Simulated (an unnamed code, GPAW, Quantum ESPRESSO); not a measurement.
# Bands by layer and vacuum level of monolayer T-TaSe2, part 8 of 8

Aim: the bands that angle-resolved photoemission would see on monolayer T-TaSe2, and the vacuum level. The plain 1×1 cell leaves out the charge-density wave that the real sheet forms. Spin–orbit coupling is left out of the bands unless a step names it.

unnamed code, Quantum ESPRESSO 7.5 and GPAW 26.7.0; DFT, LDA, plane-wave PAW, default files, scalar-relativistic (the session's first sound run).

So far, work function, upper face (eV): step 3 (relaxation, LDA) 4.92; step 4 (layer-resolved bands, DOS and potential, LDA) 4.92; step 6 (Quantum ESPRESSO: planar potential) 4.92; step 9 (the same cell in GPAW, LDA, GPAW) 4.93.

## (10) GPAW with atomic orbitals

This step: DFT, LDA, PAW datasets of GPAW, numerical atomic orbitals (LCAO), scalar-relativistic (GPAW 26.7.0).

An atomic-orbital basis pays off in large cells; this run shows what it costs in accuracy.

run.py reads:

```python
import json
import numpy as np
from ase import Atoms
from ase.parallel import paropen
from gpaw import GPAW, PW, FermiDirac, Mixer, MixerDif, setup_paths

atoms = Atoms(['Se', 'Ta', 'Se'],
              cell=[[3.360697, -0.0, -0.0], [-1.680349, 2.910449, -0.0], [-0.0, -0.0, 18.255018]],
              scaled_positions=[[0.333333, 0.666667, 0.590967], [0.0, 0.0, 0.5], [0.666667, 0.333333, 0.409033]],
              pbc=(True, True, True),
              magmoms=[0.0, -0.6, 0.0])
params = dict(mode='lcao',
              xc='LDA',
              kpts={'size': (12, 12, 1), 'gamma': True},
              occupations=FermiDirac(0.05),
              nbands=-8,
              maxiter=200,
              txt='gs.txt',
              basis='dzp',
              h=0.2,
              mixer=MixerDif(0.05, 8, 80))
atoms.calc = calc = GPAW(**params)
atoms.get_potential_energy()
ef = calc.get_fermi_level()
nk, ns = len(calc.get_ibz_k_points()), calc.get_number_of_spins()
out = dict(free=atoms.get_potential_energy(force_consistent=True), ef=ef, nel=calc.get_number_of_electrons(), cell=atoms.cell[:], frac=atoms.get_scaled_positions(wrap=False),
           eig=[[calc.get_eigenvalues(k, s) for k in range(nk)] for s in range(ns)], forces=atoms.get_forces(apply_constraint=False), moments=atoms.get_magnetic_moments())
out['v'] = calc.get_electrostatic_potential().mean(axis=(0, 1))
out['site_potential'] = calc.get_atomic_electrostatic_potentials()
dos = calc.dos(shift_fermi_level=False)
e = ef + np.arange(-30, 12, 0.05)
out['e'], out['dos'] = e - ef, dos.raw_dos(e, width=0.15)
kpts = [[0.333333, 0.333333, 0.0], [0.316667, 0.316667, 0.0], [0.3, 0.3, 0.0], [0.283333, 0.283333, 0.0], ..., [0.35, 0.3, 0.0]]  # list cut here
bands = calc.fixed_density(kpts=kpts, symmetry='off', txt='bands.txt')
out['band_e'] = [[bands.get_eigenvalues(k, s) for k in range(len(kpts))] for s in range(ns)]
bands.write('bands.gpw', mode='all')
with paropen('out.json', 'w') as f:
    json.dump(out, f, default=lambda a: a.tolist())
```

Started as:

```console
OMP_NUM_THREADS=1 mpirun -n 4 gpaw python run.py > run.log
```

Numbers of over 12 decimals in the logs are rounded to 6 here.

The log of the run:

```text
__  _  _
 | _ |_)|_||  |
 |__||  | ||/\| - 26.7.0

units:  Angstrom and eV
cores:  4
OpenMP: True

Versions:

Paths:

Git-hashes:

OMP_NUM_THREADS: 1

Environment variables:
  GPAW_CPUPY:          False
  GPAW_DEBUG:          False
  GPAW_MPI_BACKEND:    cgpaw
  GPAW_MPI_OPTIONS:    None
  GPAW_NO_C_EXTENSION: False
  GPAW_NO_GPU_MPI:     False
  GPAW_TRACE:          False
  GPAW_USE_GPUS:       False

Input parameters:
  mode=LCAO(),
  basis={'default': 'dzp'},
  h=0.2,
  kpts=MonkhorstPack(size=(12, 12, 1), gamma=True),
  maxiter=200,
  mixer=Pulay(name='pulay', nmaxold=8, beta=0.05, weight=80, sigma=0.015, g_ss=None),
  nbands=-8,
  occupations=Occupations(name='fermi-dirac', width=0.05, fixmagmom=False),
  xc=XC(name='LDA')

         Se

       Ta

            Se

Atoms  # Å, Bohr magnetons
|   | symbol |         x |        y |         z |    initial magnetic moments |
|---|--------|-----------|----------|-----------|-----------------------------|
| 0 |     Se | -0.000002 | 1.940300 | 10.788113 | ( 0.0000,  0.0000,  0.0000) |
| 1 |     Ta |  0.000000 | 0.000000 |  9.127509 | ( 0.0000,  0.0000, -0.6000) |
| 2 |     Se |  1.680350 | 0.970149 |  7.466905 | ( 0.0000,  0.0000,  0.0000) |

Unit cell  # Å
| periodic |         x |         y |         z |   lengths |     angles |
|----------|-----------|-----------|-----------|-----------|------------|
|      yes |  3.360697 | -0.000000 | -0.000000 |  3.360697 |  90.000000 |
|      yes | -1.680349 |  2.910449 | -0.000000 |  3.360697 |  90.000000 |
|      yes | -0.000000 | -0.000000 | 18.255018 | 18.255018 | 120.000007 |

Number of symmetries: 2
Symmetry operations  # r_c * U_cc + t_c -> r_c
|   | kind |            matrix            |
|---|------|------------------------------|
| 0 |  E   |  1, 0, 0,  0, 1, 0,  0, 0, 1 |
| 1 |  i   | -1, 0, 0,  0,-1, 0,  0, 0,-1 |

BZ-sampling:
  Number of BZ points: 144
  Number of IBZ points: 74

  Monkhorst-Pack size: [12, 12, 1]
  Monkhorst-Pack shift: [0.041667, 0.041667, 0.0]

K-points  # in reciprocal-cell coordinates
|     |                                coordinates |     weight |
|-----|--------------------------------------------|------------|
|   0 | ( -0.00000000,  -0.00000000,   0.00000000) | 0.00694444 |
|   1 | ( -0.00000000,   0.08333333,   0.00000000) | 0.01388889 |
|   2 | ( -0.00000000,   0.16666667,   0.00000000) | 0.01388889 |
|   3 | ( -0.00000000,   0.25000000,   0.00000000) | 0.01388889 |
|   4 | ( -0.00000000,   0.33333333,   0.00000000) | 0.01388889 |
|   5 | ( -0.00000000,   0.41666667,   0.00000000) | 0.01388889 |
|   6 | ( -0.00000000,   0.50000000,   0.00000000) | 0.00694444 |
|   7 | (  0.08333333,  -0.41666667,   0.00000000) | 0.01388889 |
|   8 | (  0.08333333,  -0.33333333,   0.00000000) | 0.01388889 |
|   9 | (  0.08333333,  -0.25000000,   0.00000000) | 0.01388889 |
| ... |                                            |            |
[...]
basis functions: 55
Spin-components: 2 (collinear spins)
Bands:           21
Projectors:      16
Spin-degeneracy: 1
Datatype:        <class 'complex'>

  Storage: CPU
  Wave functions: 2_735_040 bytes (683_760 per core)

Parallelization:
  kpt:    4
  domain: 1
  band:   1

Density:
  Valence electrons: 25.0
  Components: 2
  Grid points: [16 16 92]
  Charge: 0.0  # |e|

Potential:
  Grid points: [16 16 92]

species:
  Se:
    name:    Selenium
    Z:       34.0
    valence: 6
    core:    28
    charge:  0.0  # [|e|]
    file:    Se.LDA.gz
    compensation charges:
      type: gauss
      rc: 0.27  # [Å]
      lmax: 2
    cutoffs:
      filter: 1.77  # [Å]
      core: 2.67  # [Å]
    projectors
    | kind |    occ | energy [eV] | rcut [Å] |
    |------|--------|-------------|----------|
    |   4s |  2.000 |     -17.472 |    0.847 |
    |   4p |  4.000 |      -6.656 |    1.005 |
    |    s |        |       9.739 |    0.847 |
    |    p |        |      20.555 |    1.005 |
    |    d |        |       0.000 |    0.847 |

    LCAO basis set for Se:
      Name: dzp
      File: Se.dzp.basis.gz
      Number of radial functions: 5
      Number of spherical harmonics: 13
        l=0, rc=5.7344 Bohr: 4s-sz confined orbital
        l=1, rc=7.2656 Bohr: 4p-sz confined orbital
        l=0, rc=3.1875 Bohr: 4s-dz split-valence wave
        l=1, rc=4.2188 Bohr: 4p-dz split-valence wave
        l=2, rc=7.2656 Bohr: d-type Gaussian polarization
      Number of RI-basis functions 0

  Ta:
    name:    Tantalum
    Z:       73.0
    valence: 13
    core:    60
    charge:  0.0  # [|e|]
    file:    Ta.LDA.gz
    compensation charges:
      type: gauss
      rc: 0.42  # [Å]
      lmax: 2
    cutoffs:
      filter: 2.36  # [Å]
      core: 3.45  # [Å]
    projectors
    | kind |    occ | energy [eV] | rcut [Å] |
    |------|--------|-------------|----------|
    |   5s |  2.000 |     -72.979 |    1.365 |
    |   6s |  2.000 |      -5.599 |    1.365 |
    |   5p |  6.000 |     -39.590 |    1.349 |
    |   6p |  0.000 |      -1.483 |    1.349 |
    |   5d |  3.000 |      -3.794 |    1.307 |
    |    d |        |      23.417 |    1.307 |

    LCAO basis set for Ta:
      Name: dzp
      File: Ta.dzp.basis.gz
      Number of radial functions: 11
      Number of spherical harmonics: 29
[...]
|    d |        |       0.000 |    0.847 |

    LCAO basis set for Se:
      Name: dzp
      File: Se.dzp.basis.gz
      Number of radial functions: 5
      Number of spherical harmonics: 13
        l=0, rc=5.7344 Bohr: 4s-sz confined orbital
        l=1, rc=7.2656 Bohr: 4p-sz confined orbital
        l=0, rc=3.1875 Bohr: 4s-dz split-valence wave
        l=1, rc=4.2188 Bohr: 4p-dz split-valence wave
        l=2, rc=7.2656 Bohr: d-type Gaussian polarization
      Number of RI-basis functions 0

  Ta:
    name:    Tantalum
    Z:       73.0
    valence: 13
    core:    60
    charge:  0.0  # [|e|]
    file:    Ta.LDA.gz
    compensation charges:
      type: gauss
      rc: 0.42  # [Å]
      lmax: 2
    cutoffs:
      filter: 2.36  # [Å]
      core: 3.45  # [Å]
    projectors
    | kind |    occ | energy [eV] | rcut [Å] |
    |------|--------|-------------|----------|
    |   5s |  2.000 |     -72.979 |    1.365 |
    |   6s |  2.000 |      -5.599 |    1.365 |
    |   5p |  6.000 |     -39.590 |    1.349 |
    |   6p |  0.000 |      -1.483 |    1.349 |
    |   5d |  3.000 |      -3.794 |    1.307 |
    |    d |        |      23.417 |    1.307 |

    LCAO basis set for Ta:
      Name: dzp
      File: Ta.dzp.basis.gz
      Number of radial functions: 11
      Number of spherical harmonics: 29
        l=0, rc=3.4531 Bohr: 5s-sz confined orbital
        l=0, rc=9.2500 Bohr: 6s-sz confined orbital
        l=1, rc=4.1562 Bohr: 5p-sz confined orbital
        l=1, rc=13.0938 Bohr: 6p-sz confined orbital
        l=2, rc=7.7188 Bohr: 5d-sz confined orbital
        l=0, rc=2.2031 Bohr: 5s-dz split-valence wave
        l=0, rc=5.5781 Bohr: 6s-dz split-valence wave
        l=1, rc=2.6094 Bohr: 5p-dz split-valence wave
        l=1, rc=8.1250 Bohr: 6p-dz split-valence wave
        l=2, rc=4.5156 Bohr: 5d-dz split-valence wave
        l=1, rc=9.2500 Bohr: p-type Gaussian polarization
      Number of RI-basis functions 0

Reference energy: -555956.666863  # eV

eigensolver:
  <gpaw.new.lcao.eigensolver.LCAOEigensolver object at 0x8c45879dac0>
density mixing:
  Pulay-Mixer
  Linear mixing parameters: 0.05
  Old densities: 8
  Fourier metric: weight=80, sigma=0.015

occupation numbers:
  Fermi-Dirac:
    width: 0.0500  # eV

FastPoissonSolver using
    Stencil: 8*3+1=25 point O(h^6) finite-difference Laplacian
    FFT axes: [np.int64(0), np.int64(1), np.int64(2)]
    FST axes: []

xc functional:
  name: None
interpolation: tri-quintic # 5. degree polynomial

convergence criteria:
- Maximum [total energy] change in last 3 cyles: 0.0005 eV / valence electron
- Maximum integral of absolute [dens]ity change: 0.0001 electrons / valence electron
- Maximum integral of absolute [eigenst]ate change: 4e-08 eV^2 / valence electron
maximum number of iterations: 200

SCF iterations
|iter     |      energy | eigst |  dens |  magmom |
|---------|-------------|-------|-------|---------|
|iter:   1|  -20.838064 |      c|       |  -0.5949|
|iter:   2|  -20.816443 |      c| -1.22 |  -0.5724|
|iter:   3|  -20.757903 |      c| -1.24 |  -0.4576|
|iter:   4|  -20.734423 |      c| -1.39 |  -0.2657|
|iter:   5|  -20.737655 |      c| -1.75 |  -0.1392|
|iter:   6|  -20.735358c|      c| -2.07 |  -0.1193|
|iter:   7|  -20.736378c|      c| -2.27 |  -0.0563|
|iter:   8|  -20.736325c|      c| -2.54 |  -0.0531|
|iter:   9|  -20.736625c|      c| -2.62 |  -0.0003|
|iter:  10|  -20.736570c|      c| -3.40 |  -0.0211|
|iter:  11|  -20.736613c|      c| -3.07 |  -0.0070|
|iter:  12|  -20.736619c|      c| -3.55 |  +0.0000|
|iter:  13|  -20.736619c|      c| -4.35c|  -0.0001|

Converged in 13 steps
Energy contributions relative to reference atoms: (reference = -555956.666863)

Energy contributions:
  Kinetic:          37.732800
  Coulomb:         -36.449384
  Zero:              0.136208
  External:          0.000000
  Xc:              -22.149943
  Entropy:          -0.012600
  Spinorbit:         0.000000
  ----------------------------
  Free energy:     -20.742919
  Extrapolated:    -20.736619

dipole moment: (-6.032426, -10.448471, -0.000000)  # |e|*Ang

Total magnetic moment: (0.000000, 0.000000, -0.000064)

Local magnetic moments
|        x |        y |         z |
|----------|----------|-----------|
| 0.000000 | 0.000000 | -0.000008 |  # Se   0
| 0.000000 | 0.000000 |  0.000026 |  # Ta   1
| 0.000000 | 0.000000 | -0.000008 |  # Se   2

Fermi level: -0.267
Eigenvalues  # (at kpt = [-0.000, -0.000, 0.000])
| band index |      eig [eV] | occ [0-1] |      eig [eV] | occ [0-1] |
|------------|---------------|-----------|---------------|-----------|
|          0 |       -68.540 |     1.000 |       -68.540 |     1.000 |
|        ... |               |           |               |           |
|          2 |       -35.233 |     1.000 |       -35.233 |     1.000 |
|          3 |       -35.232 |     1.000 |       -35.232 |     1.000 |
|          4 |       -15.288 |     1.000 |       -15.288 |     1.000 |
|          5 |       -14.067 |     1.000 |       -14.067 |     1.000 |
|          6 |        -6.624 |     1.000 |        -6.624 |     1.000 |
|          7 |        -3.270 |     1.000 |        -3.269 |     1.000 |
|          8 |        -3.269 |     1.000 |        -3.269 |     1.000 |
|          9 |        -2.894 |     1.000 |        -2.894 |     1.000 |
|         10 |        -0.228 |     0.315 |        -0.229 |     0.316 |
[...]
|         14 |         0.101 |     0.001 |         0.101 |     0.001 |
|         15 |         4.143 |     0.000 |         4.143 |     0.000 |
|         16 |         4.144 |     0.000 |         4.144 |     0.000 |
|         17 |         5.216 |     0.000 |         5.216 |     0.000 |
|        ... |               |           |               |           |
|         20 |        10.188 |     0.000 |        10.188 |     0.000 |

No gap
No difference between direct/indirect transitions

Forces  # eV/Ang
|        x |        y |        z |
|----------|----------|----------|
| -0.00014 |  0.00008 |  0.34373 |  # Se   0
|  0.00000 |  0.00000 |  0.00000 |  # Ta   1
|  0.00014 | -0.00008 | -0.34373 |  # Se   2

```

Numbers from this step:

```
free energy               : -20.74 eV
Fermi energy              : -0.2673 eV
work function, upper face : 4.854 eV
work function, lower face : 4.854 eV
DOS at the Fermi level    : 1.493 states/eV/cell
```

A(k,E), total, spin up over k along the path and E. Zero: Fermi level.

Values in eV⁻¹, 12 rows by 16 columns, each cell a mean:
```
0.1 1.6 1.8 1.0 0.7 0.5 0.0 0.2 1.0 0.9 0.1 0.4 1.1 0.9 0.5 0.0
0.9 0.4 0.2 1.0 0.3 0.0 0.0 0.0 0.1 0.7 1.8 1.6 1.0 1.0 1.9 1.0
2.2 1.9 0.8 0.7 1.8 1.7 0.2 1.0 1.9 1.4 0.3 0.0 0.0 0.0 0.1 1.9
0.1 0.2 1.3 1.3 1.0 1.2 4.1 2.3 0.5 0.1 0.0 0.0 0.0 0.1 1.0 0.1
0.0 0.0 0.0 0.1 0.2 1.4 0.8 1.6 1.4 1.0 0.8 0.2 0.3 0.9 0.1 0.0
0.0 0.0 0.1 1.0 1.1 0.9 0.1 0.3 1.4 1.6 1.4 1.8 1.7 0.2 0.0 0.0
0.1 0.7 0.9 1.7 2.0 1.5 1.4 1.4 1.7 1.3 1.4 1.1 1.1 1.8 0.9 0.1
3.0 2.3 2.0 0.8 0.8 1.1 1.7 1.5 0.5 0.8 0.7 1.1 1.0 1.1 2.2 2.9
0.5 1.0 1.0 1.6 1.0 0.3 0.0 0.1 0.8 1.3 1.5 1.1 1.2 1.1 1.1 0.6
2.4 1.8 1.8 1.3 0.9 0.1 0.0 0.0 0.4 1.0 1.3 0.9 1.0 1.0 1.0 2.4
0.1 0.2 0.0 0.0 0.2 0.9 1.0 1.0 0.6 0.0 0.2 0.9 0.8 0.8 0.9 0.2
0.0 0.0 0.0 0.0 0.0 0.0 0.0 0.0 0.0 0.0 0.0 0.0 0.3 0.1 0.0 0.0
```
Columns: k along the path (Å⁻¹) from 0 to 2.95; rows upwards: E (eV) from -7.7 to 3.7.

Peaks of A(k,E) at the labelled points: for each region the eleven nearest the zero at most, each over 6 % of that point's highest, and the highest may be left out; weight and spread sum the levels within three half widths or 0.3 eV, so near peaks share levels. Peaks of the spectral function, the first 40 of 53 rows:

```csv
point,weight on,E (eV),A (1/eV),weight near the peak,rms spread of levels (eV)
K,total,-5.4,13.65,6,0.124
K,total,-5.14,25.87,6,0.124
K,total,-3.42,30.05,6,0.033
K,total,1.54,25.19,4,0
K,total,1.84,13.23,6,0.141
K,top,-5.4,4.016,1.645,0.127
K,top,-5.14,6.821,1.645,0.127
K,top,-3.42,8.58,1.837,0.034
K,top,1.54,4.925,0.79,0
K,top,1.84,0.67,0.874,0.088
K,middle,-5.4,1.001,0.746,0.101
K,middle,-5.14,3.914,0.746,0.101
K,middle,-3.42,6.946,1.119,0.012
K,middle,1.54,10.88,1.716,0
K,middle,1.84,8.493,3.025,0.148
Γ,total,-6.36,12.7,2,0
Γ,total,-3,25.66,4,0
Γ,total,-2.62,12.94,2,0
Γ,total,0.04,14.14,6,0.13
Γ,total,0.34,39.87,8,0.027
Γ,top,-6.36,2.902,0.457,0
Γ,top,-3,4.041,0.624,0
Γ,top,-2.62,3.936,0.619,0
Γ,top,0.04,3.053,0.706,0.134
Γ,top,0.36,10.34,1.77,0.019
Γ,middle,-6.36,5.274,0.831,0
Γ,middle,-3,9.922,1.558,0
Γ,middle,-2.62,1.259,0.174,0
Γ,middle,0.04,3.101,2.447,0.104
Γ,middle,0.32,13.07,2.531,0.103
M,total,-6.76,12.75,2,0
M,total,-4.98,12.45,2,0
M,total,-4.24,12.79,2,0
M,total,-3.26,12.48,2,0
M,total,-2.6,12.66,2,0
M,total,-1.26,21.67,4,0.021
M,total,2.66,12.75,2,0
M,total,3.2,12.82,2,0
M,top,-6.76,3.226,0.506,0
M,top,-4.98,4.369,0.703,0
```

From the Fermi level. Planar mean, electrostatic potential against z:

```csv
z (Å),"planar mean, electrostatic potential (eV)"
0.0,4.85
0.5,4.85
1.0,4.85
1.5,4.85
2.0,4.85
2.5,4.85
3.0,4.85
3.5,4.85
4.0,4.85
4.5,4.85
5.0,4.85
5.5,4.77
6.0,4.32
6.5,2.12
7.0,-6.84
7.5,-19.5
8.0,-7.93
8.5,-8.70
9.0,-19.8
9.5,-14.7
10.0,-6.03
10.5,-14.1
11.0,-15.5
11.5,-1.03
12.0,3.62
12.5,4.64
13.0,4.83
13.5,4.85
14.0,4.85
14.5,4.85
15.0,4.85
15.5,4.85
16.0,4.85
16.5,4.85
17.0,4.85
17.5,4.85
18.0,4.85
```

The DOS has structure finer than the step of the table below, so its rows give means over 0.5 eV, whole bins alone (the curve runs from -16.3 to 6.4 eV). Peaks (eV: height): -13.40: 4.06, -5.00: 4.70, -4.10: 3.14, -3.40: 3.54, -2.70: 3.37, -2.20: 3.29, 3.60: 2.67.

The DOS by E, zero at the Fermi level; means over each step:

E (eV), DOS (states/eV/cell) and a bar:
```
    -16.0       0.00 
    -15.5       0.00 
    -15.0       0.27 ##
    -14.5       0.56 #####
    -14.0       0.97 #########
    -13.5       3.31 ##############################
    -13.0       2.69 ########################
    -12.5       0.20 ##
    -12.0       0.00 
    -11.5       0.00 
    -11.0       0.00 
    -10.5       0.00 
    -10.0       0.00 
     -9.5       0.00 
     -9.0       0.00 
     -8.5       0.00 
     -8.0       0.00 
     -7.5       0.00 
     -7.0       0.07 #
     -6.5       0.75 #######
     -6.0       1.40 #############
     -5.5       1.46 #############
     -5.0       3.15 #############################
     -4.5       1.82 #################
     -4.0       2.60 ########################
     -3.5       3.10 ############################
     -3.0       2.96 ###########################
     -2.5       2.65 ########################
     -2.0       2.17 ####################
     -1.5       1.01 #########
     -1.0       1.03 #########
     -0.5       1.16 ###########
      0.0       1.49 #############
      0.5       0.78 #######
      1.0       1.86 #################
      1.5       1.59 ##############
      2.0       1.49 #############
      2.5       1.81 ################
      3.0       1.76 ################
      3.5       2.10 ###################
      4.0       1.81 ################
      4.5       1.93 ##################
      5.0       1.84 #################
      5.5       0.95 #########
      6.0       1.09 ##########
```

Levels are drawn here with a half width of 0.05 eV, so heights of A(k,E) don't compare between steps with other widths.

## (11) The programs side by side

Same cell, functional and SCF mesh; potentials, basis and cutoffs are each program's own. Levels count from each run's own zero. The LCAO run uses a double-zeta polarised basis, which isn't converged: its levels can miss those of plane waves by tenths of an eV or more, filled ones included.

```csv
quantity,unnamed code,QE,GPAW,GPAW LCAO
"work function, upper face (eV)",4.92,4.92,4.93,4.85
level at K (eV),1.54,1.54,1.53,1.55
level at K (eV),1.54,1.54,1.53,1.55
level at K (eV),1.79,1.79,1.79,1.85
level at K (eV),1.79,1.79,1.79,1.85
level at Γ (eV),-0.03,-0.03,-0.03,0.04
level at Γ (eV),-0.03,-0.03,-0.03,0.04
level at Γ (eV),0.32,0.32,0.32,0.31
level at Γ (eV),0.32,0.32,0.32,0.31
level at M (eV),-1.25,-1.25,-1.24,-1.23
level at M (eV),-1.25,-1.25,-1.24,-1.23
level at M (eV),-1.21,-1.22,-1.22,-1.23
level at M (eV),-1.21,-1.22,-1.22,-1.23
```

## (12) What came out

| Property | Result |
| --- | --- |
| work function | 4.92 eV |

In words: The Fermi level of monolayer T-TaSe2 lies 4.92 eV below the vacuum. At 21.2 eV the valence spectrum has its highest listed peaks within 10.8 eV at 0.3 eV (Ta 5d), 1.1 eV (Ta 5d), 2.9 eV (Ta 5d) and 5.0 eV (Se 4p). At 1486.7 eV the valence spectrum has its highest listed peaks within 13 eV at 0.3 eV (Ta 5d), 1.2 eV (Se 4p), 2.9 eV (Se 4p), 3.4 eV (Se 4p) and 5.0 eV (Se 4p). The shell named is the one with most of the intensity, cross sections included, not always the one with most states there. In the main run, from 1486.7 eV towards hard X-rays the Se 4s share grows by 14 points, as its cross section falls more slowly with photon energy than those of the shells it gains on. The plane-wave programs agree on the work function, upper face to 0.01 eV. Over the 12 levels in this table, those of QE differ from the unnamed code's by 0.002 eV on average and 0.004 eV at most, matching each to the nearest level within 0.3 eV. Over the 12 levels in this table, those of GPAW differ from the unnamed code's by 0.006 eV on average and 0.008 eV at most, matching each to the nearest level within 0.3 eV. Over the 12 levels in this table, those of GPAW LCAO differ from the unnamed code's by 0.031 eV on average and 0.073 eV at most, matching each to the nearest level within 0.3 eV. The structure comes from a computed Materials Project entry, not from a measurement. This material forms a charge-density wave below an ordering temperature, which the 1×1 cell can't hold. Small or evenly spaced maxima in the DOS and spectra can be ripples of the k-mesh. Spin–orbit coupling is left out, which matters for the heavy atoms here.

[Logs are printed without paths, hosts, clocks, repeated set-up lines and the standing remarks that a program may print on its own settings, such as how far it seeks lower states.]

[Hosts, paths, dates, database ids (printed as entryN), source tags and the programs' standing remarks are cut or masked in the printed files.]

[Maps of the electrostatic potential energy from the unnamed code leave out the sawtooth potential of an applied field or a dipole correction, so their vacuum need not be flat; work functions include it.]
